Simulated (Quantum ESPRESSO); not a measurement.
# Li2O (Fm-3m): phonons by linear response

Wanted: phonon bands, density of states and zone-centre response of Li2O (Fm-3m).

Main program and level: Quantum ESPRESSO 7.5; DFT LDA, scalar-relativistic, plane waves, PseudoDojo norm-conserving pseudopotentials.

**What experiment says.**

For Li2O, antifluorite (reference compound, spectrum in the supplementary information), “Metastable Cation-Disordered Niobium Tungsten Oxides as Li-ion Battery Anode Materials” (2023, arxiv:2306.08735) gives, by Raman spectroscopy: Raman mode (T2g) about 520 cm⁻¹ [reference compound quoted in passing for comparison; spectrum shown only in the …].

Most raw output is cut from this account.

### Step 1. Set-up

Symmetry: Fm-3m, No. 225, cubic system. The conventional cell has a = 4.610 Å, b = 4.610 Å, c = 4.610 Å, α = 90.00°, β = 90.00°, γ = 90.00°. Nearest to Li lie 4 O at 2.00 Å. Nearest to O lie 8 Li at 2.00 Å. Farther neighbours and most contacts between anions are not listed.

Coordinates:

```
CELL_PARAMETERS angstrom
-2.30500 0.00000 2.30500
0.00000 2.30500 2.30500
-2.30500 2.30500 0.00000
ATOMIC_POSITIONS crystal
Li 0.75000 0.75000 0.75000
Li 0.25000 0.25000 0.25000
O 0.00000 0.00000 0.00000
```

### Step 2. A first look

A cheap run with smearing and empty bands tells whether the crystal has a gap, which decides between fixed occupations and smearing later on.

Contents of probe.in:

```
&control
   calculation = 'scf'
   prefix = 'x'
   outdir = './tmp'
   pseudo_dir = './pseudo'
   tprnfor = .true.
   tstress = .true.
   verbosity = 'high'
/
&system
   ibrav = 2
   celldm(1) = 8.71163743
   nat = 3
   ntyp = 2
   ecutwfc = 84.0
   occupations = 'smearing'
   smearing = 'gaussian'
   degauss = 0.01
/
&electrons
   conv_thr = 1.0d-07
   mixing_beta = 0.7
   electron_maxstep = 100
/
ATOMIC_SPECIES
 Li      6.9400  Li.upf
 O      15.9990  O.upf
ATOMIC_POSITIONS crystal
 Li     0.750000000   0.750000000   0.750000000
 Li     0.250000000   0.250000000   0.250000000
 O      0.000000000   0.000000000   0.000000000
K_POINTS automatic
 6 6 6 0 0 0
```

Run with:

```bash
$ OMP_NUM_THREADS=1 mpirun -n 4 pw.x -nk 4 -in probe.in > probe.out
```

Run time: 1.9 s. Hardware: 4 MPI ranks of Arm Neoverse V1, shared host; 7.3 s of CPU time.

Numbers from this step:

* volume per atom: 8.164 Å³
* pressure: -6.388 GPa
* gap on the k-mesh: 4.840 eV

A gap of 4.8 eV opens on this mesh, so the crystal is taken as an insulator; the start stands at -6.4 GPa.

### Step 3. Relaxation

The relaxation runs at a cutoff a fifth above that of the response, since stress converges more slowly with the basis than frequencies do. Forces and stress are brought to rest with tight thresholds.

Contents of relax.in:

```
&control
   calculation = 'vc-relax'
   prefix = 'x'
   outdir = './tmp'
   pseudo_dir = './pseudo'
   tprnfor = .true.
   tstress = .true.
   forc_conv_thr = 2.0d-05
   etot_conv_thr = 1.0d-07
   nstep = 40
/
&system
   ibrav = 2
   celldm(1) = 8.71163743
   nat = 3
   ntyp = 2
   ecutwfc = 101
   occupations = 'fixed'
   nbnd = 8
/
&electrons
   conv_thr = 1.0d-11
   mixing_beta = 0.7
   electron_maxstep = 100
/
&ions
/
&cell
   press_conv_thr = 0.2
/
ATOMIC_SPECIES
 Li      6.9400  Li.upf
 O      15.9990  O.upf
ATOMIC_POSITIONS crystal
 Li     0.750000000   0.750000000   0.750000000
 Li     0.250000000   0.250000000   0.250000000
 O      0.000000000   0.000000000   0.000000000
K_POINTS automatic
 8 8 8 0 0 0
```

Run with:

```bash
$ OMP_NUM_THREADS=1 mpirun -n 4 pw.x -nk 4 -in relax.in > relax.out
```

Run time: 16 s. Hardware: 4 MPI ranks; 64 s of CPU time.

The steps of the relaxation:

```csv
step,energy less that of the first step (eV),largest force (eV/Å),pressure (GPa),volume (Å³)
1,0.0000,0.0000,-6.33,24.49
2,-0.0253,0.0000,-3.95,23.71
3,-0.0389,0.0000,0.33,22.57
4,-0.0389,0.0000,-0.02,22.65
5,-0.0389,0.0000,0.00,22.65
6,-0.0389,0.0000,0.00,22.65
```

```csv
"conventional cell, symmetrised",before,after,change
a (Å),4.610,4.491,-2.6 %
b (Å),4.610,4.491,-2.6 %
c (Å),4.610,4.491,-2.6 %
volume (Å³/atom),8.16,7.55,-7.5 %
```

Final coordinates:

```
Li O
1.0
    -2.24555    0.00000    2.24555
     0.00000    2.24555    2.24555
    -2.24555    2.24555    0.00000
Li O
2 1
Direct
  0.75000 0.75000 0.75000
  0.25000 0.25000 0.25000
  0.00000 0.00000 0.00000
```

The last row of the table of steps is pw.x's closing run on a basis chosen anew for the final cell, so its energy can jump.

This step gave:

- volume per atom: 7.549 Å³
- pressure: -0.001 GPa
- gap on the k-mesh: 4.984 eV

The volume changes by -7.5 % from the cell with which this run began.

### Step 4. Ground state

Perturbation theory inherits every error of the wavefunctions, so the threshold is set near the limit of the arithmetic. With a gap, occupations are fixed, which also allows the response to an electric field.

Contents of scf.in:

```
&control
   calculation = 'scf'
   prefix = 'x'
   outdir = './tmp'
   pseudo_dir = './pseudo'
   tprnfor = .true.
   tstress = .true.
/
&system
   ibrav = 2
   celldm(1) = 8.48694095
   nat = 3
   ntyp = 2
   ecutwfc = 84.0
   occupations = 'fixed'
   nbnd = 8
/
&electrons
   conv_thr = 1.0d-12
   mixing_beta = 0.7
   electron_maxstep = 100
/
ATOMIC_SPECIES
 Li      6.9400  Li.upf
 O      15.9990  O.upf
ATOMIC_POSITIONS crystal
 Li     0.750000000   0.750000000   0.750000000
 Li     0.250000000   0.250000000   0.250000000
 O      0.000000000   0.000000000   0.000000000
K_POINTS automatic
 8 8 8 0 0 0
```

Run with:

```bash
$ OMP_NUM_THREADS=1 mpirun -n 4 pw.x -nk 4 -in scf.in > scf.out
```

The job ended after 3.5 s (4 MPI ranks).

Read from the output:

```
pressure : -0.032 GPa
```

The cell stands at -0.032 GPa, close enough for phonons.

### Step 5. Linear response on the mesh

Linear response treats each wavevector in the unit cell, with no supercell; the 4×4×4 mesh fixes the range of the force constants to be had.

Contents of ph.in:

```
phonons
&inputph
   prefix = 'x'
   outdir = './tmp'
   fildyn = 'x.dyn'
   tr2_ph = 1.0d-18
   epsil = .true.
   ldisp = .true.
   nq1 = 4
   nq2 = 4
   nq3 = 4
/
```

Run with:

```bash
$ OMP_NUM_THREADS=1 mpirun -n 4 ph.x -nk 4 -in ph.in > ph.out
```

Elapsed: 22 min, on 4 MPI ranks.

This step gave:

```yaml
miss_of_the_charge_sum_rule: 3.60e-4 e
largest_acoustic_frequency_at_the_zone_centre_before_the_sum_rule: 0.41 cm⁻¹
highest_optical_zone_centre_mode_no_lo_to_term: 562.8 cm⁻¹
lowest_optical_zone_centre_mode: 481.0 cm⁻¹
mean_high_frequency_dielectric_constant: 2.897
largest_born_charge_in_size_third_of_the_trace: 1.778 e
lowest_mode_on_the_q_mesh_acoustic_ones_at_the_zone_centre_apart: 193.1 cm⁻¹
```

Frequencies (cm⁻¹) at each irreducible wavevector; negative means imaginary. Frequencies by wavevector:

```csv
q (fractions),star,mode 1,mode 2,mode 3,mode 4,mode 5,mode 6,mode 7,mode 8,mode 9
0 0 0,1,0.41,0.41,0.41,481,481,481,562.8,562.8,562.8
0 0 0.25,8,193.1,193.1,280.8,481.2,481.2,541.4,541.4,560.8,698
0 0 -0.5,4,289.2,289.2,438.2,482.8,482.8,508.6,508.6,589.3,595.1
0 0.25 0.25,6,193.2,193.2,344.8,440.5,448.4,448.4,592.2,592.2,746.9
0 0.25 -0.5,24,302.2,332.1,347.4,412.9,417.8,476.1,583.7,605.5,702.2
0 0.25 -0.25,12,252.3,301.8,401,442.9,450.1,481.9,531.4,621.3,671.2
0 -0.5 -0.5,3,263.9,307.6,307.6,386.3,386.3,488.7,619.8,619.8,756.8
0.25 -0.5 -0.25,6,281.9,291.1,395.6,443.1,443.1,490.7,490.7,671.7,689
```

Born charge (rows field, columns displacement), before the sum rule (e), principal values of the symmetric part by kind of site:

```csv
atom,atoms with these values,low,middle,high,mean
Li1,2,0.89,0.89,0.89,0.89
O3,1,-1.78,-1.78,-1.78,-1.78
```

In full for Li1:

```
0.89 0.00 0.00
0.00 0.89 0.00
0.00 0.00 0.89
```

High-frequency dielectric tensor:

```
2.90 0.00 0.00
0.00 2.90 0.00
0.00 0.00 2.90
```

The acoustic modes at Γ come out as far as 0.4 cm⁻¹ from zero, where they should vanish, a small numerical error; the Born charges miss their sum rule by 3.6e-4 e, which is good.

### Step 6. Force constants in real space

The dynamical matrices of the mesh are Fourier-transformed to force constants in real space, after the long-range dipole part is taken out.

Contents of q2r.in:

```
&input
   fildyn = 'x.dyn'
   zasr = 'simple'
   flfrc = 'x.fc'
/
```

Run with:

```bash
$ q2r.x < q2r.in > q2r.out
```

Wall time 0.49 s (1 thread).

### Step 7. Interpolated phonon bands

From the force constants any wavevector is cheap; points of the mesh come back as solved, but for the sum rule and, in polar crystals, the LO-TO term at Γ; the rest is interpolation.

Contents of matdyn.in:

```
&input
   asr = 'simple'
   flfrc = 'x.fc'
   flfrq = 'x.freq'
   flvec = 'x.modes'
   q_in_band_form = .true.
   q_in_cryst_coord = .true.
/
8
  0.0000000   0.0000000   0.0000000  12  ! GAMMA
 -0.0000000   0.5000000   0.5000000  12  ! X
 -0.0000000   0.6250000   0.3750000   1  ! U
 -0.3750000   0.3750000   0.0000000  12  ! K
  0.0000000   0.0000000   0.0000000  12  ! GAMMA
 -0.0000000   0.5000000   0.0000000  12  ! L
 -0.2500000   0.5000000   0.2500000  12  ! W
 -0.0000000   0.5000000   0.5000000   1  ! X
```

Run with:

```bash
$ matdyn.x -in matdyn.in > matdyn.out
```

Wall time 0.5 s (1 thread).

Read from the output:

```
lowest frequency on the path : 0 cm⁻¹
```

Matdyn.x, sum rule simple. Phonon branches along the path, in cm⁻¹:

```csv
point,branch 1,branch 2,branch 3,branch 4,branch 5,branch 6,branch 7,branch 8,branch 9
Γ,0,0,0,481,481,563,563,563,742
halfway,193,193,345,440,448,448,592,592,747
X,264,308,308,386,386,489,620,620,757
halfway,267,321,326,381,402,483,612,618,744
U,274,355,366,373,431,467,592,616,714
jump to K,274,355,366,373,431,467,592,616,714
halfway,206,246,331,448,495,508,522,600,694
Γ,0,0,0,481,481,563,563,563,742
halfway,193,193,281,481,481,541,541,561,698
L,289,289,438,483,483,509,509,589,595
halfway,316,327,369,411,464,499,521,633,661
W,282,291,396,443,443,491,491,672,689
halfway,270,302,371,391,404,476,585,635,733
X,264,308,308,386,386,489,620,620,757
```

All branches are real along the path.

### Step 8. Sums over the zone

Sums over the zone need many more wavevectors than were solved, so the interpolation is sampled on a dense mesh.

Contents of matdyn.in:

```
&input
   asr = 'simple'
   flfrc = 'x.fc'
   dos = .true.
   fldos = 'x.dos'
   nk1 = 17
   nk2 = 17
   nk3 = 17
   deltaE = 1.0
/
```

Run with:

```bash
$ matdyn.x -in matdyn.in > matdyn.out
```

It took 20 s on 1 thread.

Read from the output:

```yaml
share_of_modes_beyond_3i_cm_minus1_on_the_dense_interpolated_mesh: 0
zero_point_energy_per_atom: 85.18 meV
heat_capacity_at_300_k: 16.85 J/(mol atoms K)
vibrational_entropy_at_300_k: 11.42 J/(mol atoms K)
```

The phonon density of states has structure finer than the step of the table below, so its rows give means over 20 cm⁻¹, whole bins alone (the curve runs from 0 to 755 cm⁻¹). Peaks (cm⁻¹: height): total 285.0: 0.0284, 325.0: 0.0225, 370.0: 0.0186, 415.0: 0.0335, 470.0: 0.0385, 530.0: 0.0187, 620.0: 0.0220; Li 285.0: 0.0205, 300.0: 0.0168, 325.0: 0.0131, 485.0: 0.0167, 505.0: 0.0155, 530.0: 0.0170, 620.0: 0.0212; O 325.0: 0.00944, 415.0: 0.0209, 450.0: 0.0180, 470.0: 0.0222.

Tetrahedra. The phonon density of states by wavenumber; means over each step; values in 1/cm⁻¹/cell:

```csv
wavenumber (cm⁻¹),total,Li,O
20,1.4e-5,6.3e-6,6.3e-6
40,5.9e-5,2.8e-5,3.1e-5
60,2.4e-4,1.1e-4,1.3e-4
80,5.1e-4,2.3e-4,2.7e-4
100,8.2e-4,3.8e-4,4.3e-4
120,0.00121,5.6e-4,6.5e-4
140,0.00174,8.1e-4,9.3e-4
160,0.00237,0.00111,0.00126
180,0.00318,0.00151,0.00167
200,0.00420,0.00202,0.00219
220,0.00553,0.00270,0.00283
240,0.00739,0.00370,0.00369
260,0.0107,0.00581,0.00486
280,0.0237,0.0166,0.00714
300,0.0239,0.0149,0.00895
320,0.0192,0.0114,0.00781
340,0.0102,0.00574,0.00447
360,0.0127,0.00658,0.00608
380,0.0164,0.00778,0.00860
400,0.0158,0.00659,0.00924
420,0.0293,0.0115,0.0179
440,0.0282,0.0131,0.0152
460,0.0321,0.0151,0.0171
480,0.0286,0.0160,0.0126
500,0.0176,0.0138,0.00380
520,0.0127,0.0115,0.00120
540,0.0153,0.0144,9.0e-4
560,0.0143,0.0141,2.7e-4
580,0.0166,0.0162,3.4e-4
600,0.0170,0.0164,5.8e-4
620,0.0192,0.0185,7.1e-4
640,0.0104,0.00986,5.4e-4
660,0.00827,0.00738,8.8e-4
680,0.0119,0.0102,0.00163
700,0.0112,0.00938,0.00183
720,0.00980,0.00779,0.00201
740,0.00713,0.00581,0.00132
```

Harmonic thermodynamic functions per atom, summed over the density of states scaled to three modes an atom; melting is ignored. Thermodynamic functions:

```csv
T (K),F_vib (meV/atom),S (J/mol-atom/K),C_V (J/mol-atom/K)
0,85.18,0,0
50,85.17,0.087,0.316
100,84.95,0.963,2.99
200,81.75,5.661,11.38
300,72.89,11.42,16.85
400,58.25,16.71,19.79
500,38.48,21.32,21.43
600,14.26,25.32,22.42
700,-13.84,28.83,23.05
800,-45.36,31.94,23.47
900,-79.93,34.72,23.77
1000,-117.2,37.23,23.98
```

At 300 K the heat capacity has reached 68 % of the Dulong-Petit value.

### Step 9. Modes with the sum rule

A rigid shift of the crystal must cost nothing, but grids and finite bases break this; the acoustic sum rule is imposed before the matrix is diagonalised again. With Born charges the intensities follow, and the static dielectric tensor.

Contents of dynmat.in:

```
&input
   fildyn = 'x.dyn1'
   asr = 'simple'
   fileig = 'dynmat.eig'
   lperm = .true.
/
```

Run with:

```bash
$ dynmat.x -in dynmat.in > dynmat.out
```

It took 0.45 s on 1 thread.

This step gave:

```yaml
mean_static_dielectric_constant: 6.890
```

Unit eigenvectors of the mass-weighted matrix after the sum rule; no LO-TO term. The modes at Γ (shares of kinetic energy by element, %):

```csv
mode,frequency (cm⁻¹),symmetry,Li %,O %
1,0.0,acoustic,46,54
2,0.0,acoustic,46,54
3,0.0,acoustic,46,54
4,481.0,T1u,54,46
5,481.0,T1u,54,46
6,481.0,T1u,54,46
7,562.8,T2g,100,0
8,562.8,T2g,100,0
9,562.8,T2g,100,0
```

Displacements in mode 6 (481.0 cm⁻¹), the largest set to 1:
```
Li1  0.15 -1.00  0.00
Li2  0.15 -1.00  0.00
O3  -0.13  0.87  0.00
```

Displacements in mode 8 (562.8 cm⁻¹), the largest set to 1:
```
Li1 -0.48 -0.37  1.00
Li2  0.48  0.37 -1.00
O3   0.00  0.00  0.00
```

Degenerate modes summed, no LO-TO term. Lines of the infrared spectrum (strongest = 100):

```csv
position (cm⁻¹),lines merged,label,"IR intensity, relative"
481,3,T1u,100
563,3,T2g,0.0
```

Static dielectric tensor (ions relaxed, fixed cell):

```
6.89 0.00 0.00
0.00 6.89 0.00
0.00 0.00 6.89
```

The rule moves no optical mode by more than 0.1 cm⁻¹.

### Step 10. Sum rules set otherwise (asr crystal)

The rule can be imposed in more than one way; the choices should agree where the raw error is small.

Contents of dynmat.in:

```
&input
   fildyn = 'x.dyn1'
   asr = 'crystal'
   fileig = 'dynmat.eig'
   lperm = .true.
/
```

Run with:

```bash
$ dynmat.x -in dynmat.in > dynmat.out
```

Elapsed: 0.45 s, on 1 thread.

Zone-centre frequencies as printed; negative means imaginary. Modes:

```csv
mode,frequency (cm⁻¹)
1,0
2,0
3,0
4,481
5,481
6,481
7,562.8
8,562.8
9,562.8
```

Against the first rule no mode moves by more than 0.1 cm⁻¹.

### Step 11. Sum rules set otherwise (asr no)

Without the rule the raw error of the acoustic modes shows.

Contents of dynmat.in:

```
&input
   fildyn = 'x.dyn1'
   asr = 'no'
   fileig = 'dynmat.eig'
   lperm = .true.
/
```

Run with:

```bash
$ dynmat.x -in dynmat.in > dynmat.out
```

Wall time 0.45 s (1 thread).

Numbers from this step:

```
largest acoustic frequency at the zone centre before the sum rule : 0.4 cm⁻¹
```

Zone-centre frequencies as printed; negative means imaginary. Modes:

```csv
mode,frequency (cm⁻¹)
1,0.4
2,0.4
3,0.4
4,481
5,481
6,481
7,562.8
8,562.8
9,562.8
```

Against the first rule no mode moves by more than 0.5 cm⁻¹.

### Step 12. The LO-TO splitting (1 0 0)

A longitudinal polar mode sets up a macroscopic field that stiffens it; the term hangs on the direction from which q goes to zero.

Contents of dynmat.in:

```
&input
   fildyn = 'x.dyn1'
   asr = 'simple'
   fileig = 'dynmat.eig'
   q(1) = 1.0
   q(2) = 0.0
   q(3) = 0.0
/
```

Run with:

```bash
$ dynmat.x -in dynmat.in > dynmat.out
```

It took 0.45 s on 1 thread.

Numbers from this step:

- highest mode moved by the LO-TO term: 741.9 cm⁻¹

Zone-centre frequencies as printed; negative means imaginary. Modes:

```csv
mode,frequency (cm⁻¹)
1,0
2,0
3,0
4,481
5,481
6,562.8
7,562.8
8,562.8
9,741.9
```

The field moves one mode, from 481 to 742 cm⁻¹; the others stay.

### Step 13. The dispersion under another sum rule (asr crystal)

The sum rule corrects the force constants themselves, so it can shift branches at any wavevector, low ones most.

Contents of matdyn.in:

```
&input
   asr = 'crystal'
   flfrc = 'x.fc'
   flfrq = 'x.freq'
   flvec = 'x.modes'
   q_in_band_form = .true.
   q_in_cryst_coord = .true.
/
8
  0.0000000   0.0000000   0.0000000   8  ! GAMMA
 -0.0000000   0.5000000   0.5000000   8  ! X
 -0.0000000   0.6250000   0.3750000   1  ! U
 -0.3750000   0.3750000   0.0000000   8  ! K
  0.0000000   0.0000000   0.0000000   8  ! GAMMA
 -0.0000000   0.5000000   0.0000000   8  ! L
 -0.2500000   0.5000000   0.2500000   8  ! W
 -0.0000000   0.5000000   0.5000000   1  ! X
```

Run with:

```bash
$ matdyn.x -in matdyn.in > matdyn.out
```

It took 0.5 s on 1 thread.

At the labelled points the branches move by no more than 0.2 cm⁻¹.

### Step 14. A changed mass

Force constants don't depend on the masses, so an isotope effect costs no new response.

Contents of matdyn.in:

```
&input
   asr = 'simple'
   flfrc = 'x.fc'
   flfrq = 'x.freq'
   flvec = 'x.modes'
   q_in_band_form = .true.
   q_in_cryst_coord = .true.
   amass(1) = 13.88
   amass(2) = 15.999
/
8
  0.0000000   0.0000000   0.0000000   8  ! GAMMA
 -0.0000000   0.5000000   0.5000000   8  ! X
 -0.0000000   0.6250000   0.3750000   1  ! U
 -0.3750000   0.3750000   0.0000000   8  ! K
  0.0000000   0.0000000   0.0000000   8  ! GAMMA
 -0.0000000   0.5000000   0.0000000   8  ! L
 -0.2500000   0.5000000   0.2500000   8  ! W
 -0.0000000   0.5000000   0.5000000   1  ! X
```

Run with:

```bash
$ matdyn.x -in matdyn.in > matdyn.out
```

It took 0.49 s on 1 thread.

Matdyn.x, sum rule simple. The phonon branches at the labelled points (cm⁻¹):

```csv
point,branch 1,branch 2,branch 3,branch 4,branch 5,branch 6,branch 7,branch 8,branch 9
Γ,0,0,0,398,398,398,412,412,635
halfway,153,153,298,312,398,398,422,422,611
X,187,218,218,384,384,441,441,489,535
halfway,189,227,231,377,401,438,438,482,526
U,194,251,264,357,415,429,452,466,505
jump to K,194,251,264,357,415,429,452,466,505
halfway,161,214,278,350,367,408,412,426,584
Γ,0,0,0,398,398,398,412,412,635
halfway,162,162,231,380,380,398,409,409,596
L,256,256,341,341,347,406,406,421,526
halfway,240,243,308,351,382,389,430,484,502
W,199,206,347,347,396,443,443,475,487
halfway,191,213,262,390,398,420,450,476,518
X,187,218,218,384,384,441,441,489,535
```

The top of the path falls from 757 to 635 cm⁻¹, a ratio of 0.84; a mode of that atom alone would give 0.71.

### Step 15. Results

```json
{"space group after relaxation": "Fm-3m", "volume per atom": "7.55 Å³", "gap on the k-mesh": "4.98 eV", "highest optical zone-centre mode (no LO-TO term)": "562.8 cm⁻¹", "lowest optical zone-centre mode": "481.0 cm⁻¹", "highest mode moved by the LO-TO term": "741.9 cm⁻¹", "mean high-frequency dielectric constant": "2.90", "largest Born charge in size (third of the trace)": "1.78 e", "mean static dielectric constant": "6.89", "q mesh": "4×4×4", "lowest mode on the q mesh (acoustic ones at the zone centre apart)": "193.1 cm⁻¹", "zero-point energy per atom": "85.2 meV", "heat capacity at 300 K": "16.9 J/(mol atoms K)", "vibrational entropy at 300 K": "11.4 J/(mol atoms K)", "imaginary modes on the q mesh": "none"}
```

What this shows: Li2O (Fm-3m) is dynamically stable on the 4×4×4 mesh; its spectrum reaches 757 cm⁻¹. At the LDA level the optical modes of Li2O (Fm-3m) at the zone centre (no LO-TO term) run from 481 to 563 cm⁻¹. Along the directions run, the highest mode that the macroscopic field moves lies at 742 cm⁻¹. Lattice motion raises the mean dielectric constant from 2.897 to 6.890. The Born charge of O is -1.778 e against a formal charge of -2, somewhat under it. Of the 6 optical modes, 3 are infrared active alone and 3 are Raman active alone; inversion symmetry keeps the two sets apart. These are harmonic frequencies at zero temperature: anharmonic shifts and linewidths and thermal expansion are left out.

Comparison with the measured values:

| quantity | measured | LDA PseudoDojo norm-conserving, Quantum ESPRESSO |
| --- | --- | --- |
| Raman mode, T2g (cm⁻¹) | 520 | 563 (+8.2 %) |

Measured values from arxiv:2306.08735 (2023).

How well it matches: The Raman mode is off by +8.2 %: a clear miss. The grades are ours: good and fair within 3 and 7 % for the Raman mode. Zero-point motion and thermal expansion are not in the computed Raman mode.

[Host names and launcher messages were left out of these logs when they were recorded.]

[Logs are printed without paths, hosts, clocks, repeated set-up lines and the standing remarks that a program may print on its own settings, such as how far it seeks lower states.]

[Hosts, paths, dates, database ids (printed as entryN), source tags and the programs' standing remarks are cut or masked in the printed files.]
